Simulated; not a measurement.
**Screening in SbSI (Pna2_1)**

Aim: the electronic dielectric constant of SbSI (Pna2_1) by perturbation theory, a sum over states and the RPA step of G0W0.

Program: an electronic-structure code. Level of theory: linear response on LDA, plane waves, PAW. Results are calculated unless marked as measured.

In doubt: the program warns that the response may not be converged on this k-mesh (step 2), which bears on dielectric and field responses.

## Step 1: The starting structure

The structure is orthorhombic, space group Pna2_1 (No. 33). Conventional cell: a = 9.151 Å, b = 10.703 Å, c = 4.143 Å, α = 90.00°, β = 90.00°, γ = 90.00°. Sb has 3 S at 2.49 to 2.78 Å and 2 I at 3.07 to 3.18 Å nearest. Nearest to S lie 3 Sb at 2.49 to 2.78 Å. I has 2 Sb at 3.07 to 3.18 Å nearest. Farther neighbours and most contacts between anions are not listed.

The cell and positions are those that the Materials Project relaxed with its own functionals (PBE, PBE+U or r2SCAN), kept fixed. Spin-orbit coupling is left out unless a step names it. The default PAW set here is soft_2. Its files were made with PBE.

## Step 2: Response to a homogeneous field

The response to a uniform field gives ε∞, a yardstick for the screening that GW builds on its mesh.

This step: dielectric response by perturbation theory, LDA, plane waves, PAW.

File input.yaml:

```yaml
crystal:
  lattice:
    - [9.150549, 0.0, 0.0]
    - [0.0, 10.702902, 0.0]
    - [0.0, 0.0, 4.14322]
  atoms:
    - { symbol: Sb, position: [0.604376, 0.377816, 0.281016] }
    - { symbol: Sb, position: [0.395624, 0.622184, 0.781016] }
    - { symbol: Sb, position: [0.895624, 0.877816, 0.781016] }
    - { symbol: Sb, position: [0.104376, 0.122184, 0.281016] }
    - { symbol: S, position: [0.350023, 0.459803, 0.267326] }
    - { symbol: S, position: [0.649977, 0.540197, 0.767326] }
    - { symbol: S, position: [0.149977, 0.959803, 0.767326] }
    - { symbol: S, position: [0.850023, 0.040197, 0.267326] }
    - { symbol: I, position: [0.009848, 0.68223, 0.260958] }
    - { symbol: I, position: [0.990152, 0.31777, 0.760958] }
    - { symbol: I, position: [0.490152, 0.18223, 0.760958] }
    - { symbol: I, position: [0.509848, 0.81777, 0.260958] }
kpoints:
  mp_grid: { grid: [2, 2, 6] }
hamiltonian:
  xc: lda
scf:
  occupations: { method: fixed }
dielectric: {}
```

On the command line:

```console
> dft run input.yaml --threads 24 --pin off --max-ram 82944MiB --backend cuda --events-out ev --progress --plain --runs-dir out --devices 1 --max-vram 78GiB
```

Numbers of over 12 decimals in the logs are rounded to 6 here.

The program printed:

```text
GPUs: using 1 of 1 available (devices: 1).
Engine: dft, aarch64-unknown-linux-gnu
Pseudopotentials: kind: paw
Pseudopotential: Sb, paw, valence charge 15, recommended cutoff 420 eV (normal), Sb.paw
Pseudopotential: S, paw, valence charge 6, recommended cutoff 420 eV (normal), S.paw
Pseudopotential: I, paw, valence charge 17, recommended cutoff 420 eV (normal), I.paw
Functional definition: SPW92
  exchange = slater_x
  correlation = pw_c
[...]
Crystal: 12 atoms, lattice volume = 405.776 Å³
Basis set: ecut = 420 eV, 7949 PW (Γ), exchange–correlation on 128×144×60 points (8 copies of the dense FFT grid, shifted against one another)
Bands: 92, of which v1, the nominal top of the filled ones, is band 76 counted from 1 (75 counted from 0)
Symmetry: 4 space group operations
k-points: 16 of 24 (irreducible under 1 space group operation, time reversal used)
Non-local potential: Sb, projectors of the file, l = 0: 2, l = 1: 2, l = 2: 2, l = 3: 2
Non-local potential: S, projectors of the file, l = 0: 2, l = 1: 2, l = 2: 2
Non-local potential: I, projectors of the file, l = 0: 2, l = 1: 2, l = 2: 2, l = 3: 2
PAW form: soft (Blöchl's): semilocal exchange-correlation on the pseudo side does not see the compensation charge
PAW frozen core: Sb, regenerated for the run's functional, and the local potential with it (the file was generated under x = pbe(κ = 0.804, μ = 0.219515), c = pbe(β = 0.066725))
PAW frozen core: S, regenerated for the run's functional, and the local potential with it (the file was generated under x = pbe(κ = 0.804, μ = 0.219515), c = pbe(β = 0.066725))
PAW frozen core: I, regenerated for the run's functional, and the local potential with it (the file was generated under x = pbe(κ = 0.804, μ = 0.219515), c = pbe(β = 0.066725))
PAW one-centre angular grid: Sb, 590 points (default); XC on 64 Gauss nodes
PAW one-centre angular grid: S, 110 points (default); XC on 64 Gauss nodes
PAW one-centre angular grid: I, 590 points (default); XC on 64 Gauss nodes
Initial density: superposition of atomic densities (neutral atoms: chi_scale 0, normalization atom), corrected by the library's trained network
Initial wavefunctions: pseudopotential atomic-orbital guess
[...]
Functional: x = slater, c = lda
SCF iter   1: F=—  HF=-58248.124378 eV  |F-HF|=—  |Δ(HF+E_count)|=         —  Δρ=5.41e-3  dr2=1.20e-1  ethr=1.77e-3  ⟨swp⟩=5.4  Hψ=4836  notcnv=0  defer=215
preconditioner: auto → Resta (q_TF=auto, 2.316 Å⁻¹)  ε∞=4.2  [insulator: Δε(μ)=1.519 eV  Ē_g=8.728 eV  n_scr=82 (ndim 8)  ℏωp=15.6 eV  f_vac=0.065  ε∞_Penn≈4.2]
SCF iter   2: F=—  HF=-58248.091337 eV  |F-HF|=—  |Δ(HF+E_count)|=   3.30e-2  Δρ=2.72e-3  dr2=1.50e-2  ethr=7.91e-5  ⟨swp⟩=2.4  Hψ=2613  notcnv=0  defer=222
[...]
SCF iter  10: F=-58248.088313 eV  HF=-58248.088313 eV  |F-HF|=2.91e-11  |Δ(HF+E_count)|=  2.18e-11  Δρ=8.99e-8  dr2=4.66e-11  ethr=1.00e-12  ⟨swp⟩=15.5  Hψ=7265  notcnv=0
SCF 1 converged in 10 iterations: F = -58248.088313 eV  dr2 = 4.66e-11
  greatest PAW one-centre occupation: 1.000 electrons in one spin orbital (limit 2), on the I atom at site 9 (counted from 0), in its partial waves of l = 2
the response reads at least the filled bands of the reference SCF and the lowest empty band at each k-point, and that SCF's band table does not vouch for those bands. The notice of the band table in this run's record says why
[...]
DFPT response loops at Γ: preconditioner auto → Resta (q_TF=auto, 2.316 Å⁻¹)  ε∞=6.2 (no band partly filled); β = 1.00, the filter's whole step (`scf.mixing.beta` (0.50) is not read by the response loops at its default; to damp them type it under 1.00, their step now; it binds the ground state too); Broyden in place of MSR1
── the response to a field inside a basis, on 6×6×12 k-points: an SCF that follows is theirs, and a resumed run solves both again ──
[...]
Bands: 77, of which v1, the nominal top of the filled ones, is band 76 counted from 1 (75 counted from 0)
k-points: 54 of 432 (time reversal used)
[...]
Eigensolver: Dense (54 Hₖ)
SCF iter   1: F=—  HF=-58247.946148 eV  |F-HF|=—  |Δ(HF+E_count)|=         —  Δρ=4.44e-4  dr2=2.36e-4  ethr=1.00e-1
[...]
SCF 1 converged in 5 iterations: F = -58247.946018 eV  dr2 = 4.46e-8
[...]
SCF converged after 10 iterations
[...]
k-point 1: bands = ["-39.0039", "-39.0039", "-39.0038", "-39.0038", "-39.0004", "-39.0004", "-39.0004", "-39.0004", "-38.9282", "-38.9282", "-38.9281", "-38.9281", "-38.8954", "-38.8954", "-38.8954", "-38.8954", "-38.8805", "-38.8805", "-38.8805", "-38.8805", "-23.8991", "-23.8991", "-23.8989", "-23.8989", "-23.8985", "-23.8985", "-23.8972", "-23.8972", "-23.8558", "-23.8558", "-23.8508", "-23.8508", "-23.8486", "- [...]
  k-point 2: bands = ["-39.0039", "-39.0039", "-39.0038", "-39.0038", "-39.0002", "-39.0002", "-39.0002", "-39.0002", "-38.9282", "-38.9282", "-38.9282", "-38.9282", "-38.8955", "-38.8955", "-38.8955", "-38.8955", "-38.8804", "-38.8803", "-38.8803", "-38.8803", "-23.9008", "-23.9008", "-23.9005", "-23.9005", "-23.8958", "-23.8958", "-23.8953", "-23.8953", "-23.8538", "-23.8538", "-23.8514", "-23.8514", "-23.8492", "- [...]
  k-point 15: bands = ["-39.0039", "-39.0039", "-39.0039", "-39.0039", "-39.0001", "-39.0001", "-39.0001", "-39.0001", "-38.9282", "-38.9282", "-38.9282", "-38.9282", "-38.8955", "-38.8955", "-38.8955", "-38.8955", "-38.8803", "-38.8803", "-38.8803", "-38.8803", "-23.9016", "-23.9016", "-23.9016", "-23.9016", "-23.8943", "-23.8943", "-23.8943", "-23.8943", "-23.8523", "-23.8523", "-23.8522", "-23.8522", "-23.8482", " [...]
--- Dielectric response (ions clamped): 3 representative field directions + reference, inside a basis on a mesh of 432 k-points (Σ response iterations 18) ---
  ε∞ (high-frequency dielectric tensor):
        5.544767    -0.000000     0.000000
       -0.000000     7.980240    -0.000000
        0.000000    -0.000000    12.112949
  Born effective charges Z* (e; rows j = field, columns β = displacement):
    site 0:
         1.52104    0.06957   -0.00009
        -0.84689    3.28744   -0.11570
         0.00731    0.03184    6.66185
    site 1:
         1.52104    0.06957    0.00009
        -0.84689    3.28744    0.11570
        -0.00731   -0.03184    6.66185
    site 2:
         1.52104   -0.06957    0.00009
         0.84689    3.28744   -0.11570
        -0.00731    0.03184    6.66185
    site 3:
         1.52104   -0.06957   -0.00009
         0.84689    3.28744    0.11570
         0.00731   -0.03184    6.66185
    site 4:
        -0.68345    0.05452   -0.01906
         0.87231   -1.48758   -0.00593
        -0.05440    0.11134   -3.66558
    site 5:
        -0.68345    0.05452    0.01906
         0.87231   -1.48758    0.00593
         0.05440   -0.11134   -3.66558
    site 6:
        -0.68345   -0.05452    0.01906
        -0.87231   -1.48758   -0.00593
         0.05440    0.11134   -3.66558
    site 7:
        -0.68345   -0.05452   -0.01906
        -0.87231   -1.48758    0.00593
        -0.05440   -0.11134   -3.66558
    site 8:
        -0.83758    0.52187    0.00341
         0.83282   -1.79986    0.04162
        -0.03270    0.09458   -2.99627
    site 9:
        -0.83758    0.52187   -0.00341
         0.83282   -1.79986   -0.04162
         0.03270   -0.09458   -2.99627
    site 10:
        -0.83758   -0.52187   -0.00341
        -0.83282   -1.79986    0.04162
         0.03270    0.09458   -2.99627
    site 11:
        -0.83758   -0.52187    0.00341
        -0.83282   -1.79986   -0.04162
        -0.03270   -0.09458   -2.99627
  Z* charge neutrality: 2.357e-2 e pre-enforcement
  solved inside a basis spanned on kpoints, on 6×6×12 k-points, which do not settle them: ε∞ is read to err by 9.6e-2, Z* by 1.1e-1 e (field_mesh: kpoints solves on kpoints); Z* is corrected for what the basis lacks
```

Elapsed: 15 s, on 1 × NVIDIA GB200 (shared by 2 runs) with 24 threads of Arm Neoverse V2, shared host; peak memory 7.8 GiB; 2.5 min of CPU time.

Reading the cycles: dr2 is the Hartree energy of the density residual (eV), the measure of convergence; HF is the Harris–Foulkes estimate of the energy, which meets the free energy F at convergence.

This step gave:

```
stated error of ε∞ : 0.096
```

One over ε∞ averages 0.13, well under the quarter of exact exchange in PBE0, which by this rule of thumb may open the gap too far.

High-frequency dielectric tensor:

```
 5.54  0.00  0.00
 0.00  7.98  0.00
 0.00  0.00 12.11
```

Born effective charge (e), principal values of the symmetric part by kind of site:

| atom | atoms with these values | low | middle | high | mean |
| --- | --- | --- | --- | --- | --- |
| Sb1 | 4 | 1.44 | 3.37 | 6.66 | 3.82 |
| S5 | 4 | -3.67 | -1.70 | -0.47 | -1.95 |
| I9 | 4 | -3.00 | -2.14 | -0.49 | -1.88 |

In full for S5:

```
-0.68  0.05 -0.02
 0.87 -1.49 -0.01
-0.05  0.11 -3.67
```

## Step 3: Independent-particle spectrum

The independent-particle spectrum shows where the oscillator strength lies, before excitons and local fields.

This step: independent-particle optics on LDA, plane waves, PAW.

Edit input.yaml of step 2 so:

```diff
@@ -19,3 +19,3 @@
 kpoints:
-  mp_grid: { grid: [2, 2, 6] }
+  mp_grid: { grid: [4, 2, 6] }
 hamiltonian:
@@ -24,2 +24,4 @@
   occupations: { method: fixed }
-dielectric: {}
+  n_extra_bands: 278
+output:
+  optics: { e_range: [0, 25], de: 0.1, sigma: 0.2 }
```

The program printed:

```text
[...]
GPUs: using 1 of 1 available (devices: 1).
[...]
Crystal: 12 atoms, lattice volume = 405.776 Å³
Basis set: ecut = 420 eV, 7949 PW (Γ)
Bands: 354, of which v1, the nominal top of the filled ones, is band 76 counted from 1 (75 counted from 0)
Symmetry: 4 space group operations
[...]
k-points: 24 of 48 (time reversal used)
[...]
SCF iter   1: F=—  HF=-58248.123089 eV  |F-HF|=—  |Δ(HF+E_count)|=         —  Δρ=5.40e-3  dr2=1.15e-1  ethr=1.77e-3  ⟨swp⟩=5.0  Hψ=29298  notcnv=0  defer=6611
[...]
SCF iter   6: F=—  HF=-58248.085831 eV  |F-HF|=—  |Δ(HF+E_count)|=   1.66e-3  Δρ=4.15e-5  dr2=6.96e-6  ethr=5.38e-8  ⟨swp⟩=2.2  Hψ=2888  notcnv=0  defer=6592
[...]
SCF iter   9: F=—  HF=-58248.086702 eV  |F-HF|=—  |Δ(HF+E_count)|=   3.91e-9  Δρ=5.47e-7  dr2=1.02e-9  ethr=7.94e-12  ⟨swp⟩=2.2  Hψ=3357  notcnv=0  defer=6560
[...]
SCF iter  11: F=-58248.086702 eV  HF=-58248.086702 eV  |F-HF|=0.00e0  |Δ(HF+E_count)|=  2.18e-11  Δρ=3.44e-8  dr2=9.13e-12  ethr=1.00e-12  ⟨swp⟩=18.5  Hψ=89797  notcnv=0
SCF 1 converged in 11 iterations: F = -58248.086702 eV  dr2 = 9.13e-12
[...]
Optics k sum: 0 of 24 k-points
[...]
SCF converged after 11 iterations
[...]
```

Wall time 21 s (1 × NVIDIA GB200 (shared by 2 runs) with 24 threads); peak memory 7.6 GiB.

This step gave:

```yaml
eps_infinity_without_local_fields_xx_yy_zz: 7.731, 11.16, 13.22
electrons_in_the_f_sum_xx_yy_zz: 139.7, 139.3, 139.1
bands_in_the_explicit_sum_the_static_value_is_completed_to_all_bands: 354
```

The sum gives ε∞ = 7.73, 11.16 and 13.22 without local fields.

The ε₂ has structure finer than the step of the table below, so its rows give means over 1 eV, whole bins alone (the curve runs from 0 to 25 eV). Peaks (eV: height): xx 3.4: 9.18, 4.9: 8.34, 6.3: 7.22, 8.6: 5.88; yy 3.3: 20.9, 8.2: 5.18; zz 2.6: 30.7.

Independent particles, no local fields, Gaussian width 0.2 eV. Table of ε₂ by photon energy; means over each step:

| photon energy (eV) | xx | yy | zz |
| --- | --- | --- | --- |
| 1 | 0.00340 | 0.0190 | 0.00318 |
| 2 | 2.00 | 6.48 | 10.9 |
| 3 | 7.33 | 18.0 | 22.4 |
| 4 | 7.48 | 12.1 | 12.5 |
| 5 | 7.71 | 5.75 | 4.06 |
| 6 | 6.55 | 2.25 | 2.28 |
| 7 | 4.29 | 2.76 | 2.96 |
| 8 | 4.34 | 4.45 | 4.09 |
| 9 | 5.04 | 4.24 | 3.45 |
| 10 | 3.20 | 2.53 | 2.08 |
| 11 | 1.85 | 1.60 | 1.49 |
| 12 | 1.17 | 1.05 | 1.09 |
| 13 | 0.744 | 0.763 | 0.775 |
| 14 | 0.565 | 0.676 | 0.674 |
| 15 | 0.553 | 0.589 | 0.550 |
| 16 | 0.450 | 0.474 | 0.459 |
| 17 | 0.326 | 0.322 | 0.333 |
| 18 | 0.252 | 0.256 | 0.278 |
| 19 | 0.182 | 0.223 | 0.222 |
| 20 | 0.160 | 0.172 | 0.163 |
| 21 | 0.127 | 0.140 | 0.130 |
| 22 | 0.106 | 0.109 | 0.107 |
| 23 | 0.0959 | 0.0864 | 0.0939 |
| 24 | 0.0869 | 0.0721 | 0.0822 |

Independent particles, no local fields, Gaussian width 0.2 eV. Table of loss function by photon energy; read off at these points:

| photon energy (eV) | xx | yy | zz |
| --- | --- | --- | --- |
| 1.00 | 0 | 0 | 0 |
| 1.50 | 5.4e-4 | 0.00108 | 1.4e-4 |
| 2.00 | 0.0205 | 0.0188 | 0.0114 |
| 2.50 | 0.0290 | 0.0288 | 0.0240 |
| 3.00 | 0.0485 | 0.0405 | 0.0454 |
| 3.50 | 0.0795 | 0.0537 | 0.0642 |
| 4.00 | 0.101 | 0.0900 | 0.0619 |
| 4.50 | 0.101 | 0.0908 | 0.0780 |
| 5.00 | 0.112 | 0.130 | 0.125 |
| 5.50 | 0.126 | 0.181 | 0.215 |
| 6.00 | 0.161 | 0.448 | 0.405 |
| 6.50 | 0.152 | 0.381 | 0.462 |
| 7.00 | 0.258 | 0.345 | 0.311 |
| 7.50 | 0.281 | 0.261 | 0.232 |
| 8.00 | 0.219 | 0.186 | 0.255 |
| 8.50 | 0.173 | 0.205 | 0.246 |
| 9.00 | 0.192 | 0.223 | 0.244 |
| 9.50 | 0.198 | 0.227 | 0.269 |
| 10.00 | 0.219 | 0.289 | 0.335 |
| 10.50 | 0.261 | 0.320 | 0.409 |
| 11.00 | 0.301 | 0.367 | 0.460 |
| 11.50 | 0.353 | 0.451 | 0.524 |
| 12.00 | 0.409 | 0.525 | 0.613 |
| 12.50 | 0.493 | 0.706 | 0.713 |
| 13.00 | 0.618 | 0.863 | 0.904 |
| 13.50 | 0.876 | 1.14 | 1.19 |
| 14.00 | 1.22 | 1.33 | 1.24 |
| 14.50 | 1.53 | 1.35 | 1.50 |
| 15.00 | 1.64 | 1.60 | 1.76 |
| 15.50 | 1.78 | 1.72 | 1.85 |
| 16.00 | 2.04 | 2.06 | 2.10 |
| 16.50 | 2.65 | 2.59 | 2.75 |
| 16.90 | 2.97 | 3.01 | 2.89 |
| 17.00 | 3.06 | 3.10 | 2.86 |
| 17.30 | 3.21 | 3.22 | 2.73 |
| 17.40 | 3.21 | 3.21 | 2.72 |
| 17.50 | 3.20 | 3.16 | 2.73 |
| 18.00 | 3.12 | 2.55 | 2.54 |
| 18.50 | 2.69 | 2.20 | 2.22 |
| 19.00 | 1.85 | 1.87 | 1.93 |
| 19.50 | 1.37 | 1.55 | 1.53 |
| 20.00 | 1.11 | 1.16 | 1.15 |
| 20.50 | 0.870 | 0.914 | 0.832 |
| 21.00 | 0.654 | 0.728 | 0.658 |
| 21.50 | 0.514 | 0.581 | 0.531 |
| 22.00 | 0.419 | 0.449 | 0.417 |
| 22.50 | 0.354 | 0.355 | 0.350 |
| 23.00 | 0.307 | 0.286 | 0.303 |
| 23.50 | 0.274 | 0.246 | 0.262 |
| 24.00 | 0.241 | 0.203 | 0.234 |
| 24.50 | 0.207 | 0.164 | 0.190 |
| 25.00 | 0.179 | 0.141 | 0.154 |

Independent particles, no local fields, Gaussian width 0.2 eV. Table of ε₁ by photon energy:

| photon energy (eV) | xx | yy | zz |
| --- | --- | --- | --- |
| 0 | 7.71 | 11.1 | 13.2 |
| 1 | 8.25 | 12.4 | 14.9 |
| 2 | 10.7 | 18.0 | 27.6 |
| 3 | 9.86 | 10.9 | -1.99 |
| 4 | 4.45 | -2.94 | -6.82 |
| 5 | 2.55 | -3.44 | -3.99 |
| 6 | 1.66 | -0.952 | -0.694 |
| 7 | -0.868 | 0.896 | 0.954 |
| 8 | 1.27 | 1.51 | 0.294 |
| 9 | -1.32 | -1.03 | -1.47 |
| 10 | -2.17 | -1.56 | -1.40 |
| 11 | -1.65 | -1.34 | -0.983 |
| 12 | -1.22 | -0.947 | -0.785 |
| 13 | -0.809 | -0.546 | -0.511 |
| 14 | -0.376 | -0.226 | -0.260 |
| 15 | -0.191 | -0.199 | -0.110 |
| 16 | -0.111 | -0.110 | -0.0850 |
| 17 | 0.0164 | 0.0330 | 0.0860 |
| 18 | 0.126 | 0.188 | 0.181 |
| 19 | 0.255 | 0.264 | 0.256 |
| 20 | 0.347 | 0.342 | 0.340 |
| 21 | 0.417 | 0.414 | 0.425 |
| 22 | 0.492 | 0.479 | 0.491 |
| 23 | 0.550 | 0.541 | 0.550 |
| 24 | 0.595 | 0.590 | 0.592 |
| 25 | 0.634 | 0.641 | 0.635 |

## Step 4: RPA screening from the G0W0 run

Now the one-shot GW correction: screening in the RPA, then the self-energy of the levels asked for.

This step: G0W0 on LDA, plane waves, PAW.

Edit input.yaml of step 3 so:

```diff
@@ -19,3 +19,3 @@
 kpoints:
-  mp_grid: { grid: [4, 2, 6] }
+  mp_grid: { grid: [2, 2, 4] }
 hamiltonian:
@@ -24,4 +24,7 @@
   occupations: { method: fixed }
-  n_extra_bands: 278
-output:
-  optics: { e_range: [0, 25], de: 0.1, sigma: 0.2 }
+gw:
+  n_empty_bands: 921
+  ecut_chi: 100.0
+  qp_bands: [v4, c4]
+  qp_kpoints: band_edges
+  screening: { model: contour_deformation }
```

The program printed:

```text
GPUs: using 1 of 1 available (devices: 1).
[...]
Crystal: 12 atoms, lattice volume = 405.776 Å³
Basis set: ecut = 420 eV, 7949 PW (Γ)
Bands: 92, of which v1, the nominal top of the filled ones, is band 76 counted from 1 (75 counted from 0)
Symmetry: 4 space group operations
[...]
k-points: 12 of 16 (time reversal used)
[...]
4    78      7.1132    -9.4814    -3.5841   -13.5525  0.7537     7.6052     7.6002  root
     4    79      7.3872   -10.0268    -3.5883   -14.1380  0.7499     7.9162     7.9101  root
[...]
11    77      7.3528    -9.3503    -3.6095   -13.4586  0.7529     7.8570     7.8516  root
    11    78      7.3528    -9.3503    -3.6095   -13.4586  0.7529     7.8570     7.8516  root
    11    79      7.4092    -9.3569    -3.6279   -13.4842  0.7521     7.9141     7.9085  root
    11    80      7.4092    -9.3569    -3.6279   -13.4842  0.7521     7.9141     7.9085  root
[key lines of the parts left out:]
SCF converged after 8 iterations
```

The job ended after 47 s (1 × NVIDIA GB200 (shared by 2 runs) with 24 threads; peak memory 4.8 GiB).

Numbers from this step:

```yaml
bands_summed: 997
rpa_eps_infinity_on_this_mesh_eigenvalues: 5.161, 8.072, 12.29
plane_waves_in_the_screening_matrix: 929
g0w0_gap_on_the_mesh: 2.459 eV
k_of_the_valence_top: 0, 0, 0.25
k_of_the_conduction_bottom: -0.5, -0.5, 0
starting_gap_on_the_mesh: 1.633 eV
least_direct_g0w0_gap_on_the_computed_points: 2.514 eV
```

The gap on the mesh goes from 1.63 eV to 2.46 eV, a correction of +0.83 eV, though a band edge has moved to another state.

Mean over the mesh in bins of 0.25 1/Å. The static inverse dielectric function, diagonal by length of q+G:

| length of q+G (Å⁻¹) | static inverse dielectric function, diagonal |
| --- | --- |
| 0.32 | 0.189 |
| 0.52 | 0.202 |
| 0.77 | 0.287 |
| 1.00 | 0.361 |
| 1.25 | 0.446 |
| 1.51 | 0.531 |
| 1.75 | 0.601 |
| 2.01 | 0.666 |
| 2.27 | 0.721 |
| 2.51 | 0.763 |
| 2.75 | 0.798 |
| 3.01 | 0.830 |
| 3.26 | 0.857 |
| 3.51 | 0.881 |
| 3.76 | 0.902 |
| 4.00 | 0.921 |
| 4.25 | 0.937 |
| 4.50 | 0.950 |
| 4.75 | 0.961 |
| 5.00 | 0.970 |

## Step 5: The values together

Times are wall times on 1 × NVIDIA GB200 (shared by 2 runs) with 24 threads of Arm Neoverse V2, shared host, good to a factor of about two.

| method | mesh | ε∞, low | middle | high | mean | time |
| --- | --- | --- | --- | --- | --- | --- |
| perturbation theory (local fields and xc kernel) | 2×2×6 (response on 432 points) | 5.54 | 7.98 | 12.11 | 8.55 | 15 s |
| sum over states (no local fields) | 4×2×6 | 7.73 | 11.16 | 13.22 | 10.70 | 21 s |
| RPA with local fields, on the GW mesh | 2×2×4 | 5.16 | 8.07 | 12.29 | 8.51 | 47 s |

## Step 6: Summary of results

```yaml
perturbation_theory_local_fields_and_xc_kernel: 5.54, 7.98, 12.11
sum_over_states_no_local_fields: 7.73, 11.16, 13.22
rpa_with_local_fields_on_the_gw_mesh: 5.16, 8.07, 12.29
```

What this shows: Mean Born effective charge: Sb1 3.82, S5 -1.95, I9 -1.88 e. Distinct peaks of the ε₂ (xx) stand at 3.4, 4.9, 6.3 and 8.6 eV; the one at 3.4 eV is strongest. The loss function (xx) has its highest peak at 17.4 eV. The sum without local fields gives 10.70 in the mean against 8.55 by perturbation theory; local fields lower ε∞ and the xc kernel gives part of it back, though the sum also carries the error of its own mesh. The RPA values on the 2×2×4 mesh average 1.00 times those of perturbation theory (means 8.51 and 8.55, which can hide unlike anisotropies). Without the xc kernel RPA should lie a little lower; here the means agree. LDA usually puts the gap too low, which tends to raise ε∞. Ions are clamped, so the lattice part of the static constant is not in these numbers.

[Paths, hosts, dates, memory and timing lines, banners, echoed tables and standing remarks are left out of the program output.]

[Logs are printed without paths, hosts, clocks, repeated set-up lines and the standing remarks that a program may print on its own settings, such as how far it seeks lower states.]

[Runs of the session that timed out or met a known fault of the program may be left out.]

[Cells called generated may have been cut or substituted from an entry of the Crystallography Open Database or the Materials Project.]

[Hosts, paths, dates, database ids (printed as entryN), source tags and the programs' standing remarks are cut or masked in the printed files.]
